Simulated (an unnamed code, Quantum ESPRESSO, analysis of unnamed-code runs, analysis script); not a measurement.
**V_K in K2TiF6 (P-3m1): levels and formation energies (Quantum ESPRESSO)**

The cell holds 53 atoms: 11 K, 6 Ti and 36 F. Its edges and angles: a = 9.892 Å, b = 9.892 Å, c = 9.271 Å, α = 90.0°, β = 90.0°, γ = 120.0°. It derives from K2TiF6 (space group P-3m1). Nearest the centre at fractional (0.667, 0.667, 0.650): F41 at 2.89 Å, F44 at 2.89 Å, F37 at 2.90 Å, F47 at 2.97 Å, F51 at 2.97 Å, F50 at 2.97 Å, F46 at 2.98 Å, F49 at 2.99 Å. The cell carries charge +1.

| Item | Value |
| --- | --- |
| method | Quantum ESPRESSO plane-wave DFT, PBEsol, GBRV 1.5 PBEsol potentials; relaxation of all atoms of a defect supercell at fixed charge in a uniform background (and 2 further levels or steps) |
| program | Quantum ESPRESSO 7.5 and analysis script |
| settings of one run | k points one point (1/4, 1/4, 1/4), cutoff 544.228 eV, 216 bands, valence F: 7.0, Ti: 12.0, K: 9.0 e, potential kinds F: us, Ti: us, K: us, pp set GBRV 1.5 PBEsol, ecut scale 0.9, twin task dl-bf602240dfe31943, cell from the host's, relaxed in a run of its own |
| cost | 4 runs, 66 min in all on 2 MPI ranks of Arm Neoverse V1, shared host (the runs of this entry) |
| notes | The cell carries charge +1 in a uniform background. The program’s warnings: negative rho. Of the steps between neighbouring charges, (+1/0) (-0.20 eV) lies outside the gap. Where such a step puts a carrier into a host band, it costs more at these k-points than at the band edge (no band-filling term is applied), and its value means little; where the carrier stays bound, the too small gap or a large relaxation puts the step outside. What this leaves open: one k-point off the zone centre stands for the whole zone; PBEsol makes the gap too small and tends to spread out bound carriers. |
| gap of the host | 4.99 eV |
| formation energy at charge minus 1, Fermi level at the valence top, the exchanged atoms from their elements | 7.15 eV |

With Quantum ESPRESSO, V_K has (0/−1) at 0.14 eV from the valence top, in doubt (see the remarks), in a gap of 4.99 eV (charges −1 to +1 were run). The largest correction, 0.505 eV at charge −1, is 0.226 eV from the point charge and 0.279 eV from the shift.

[Hosts, paths, dates, database ids (printed as entryN), source tags and the programs' standing remarks are cut or masked in the printed files.]
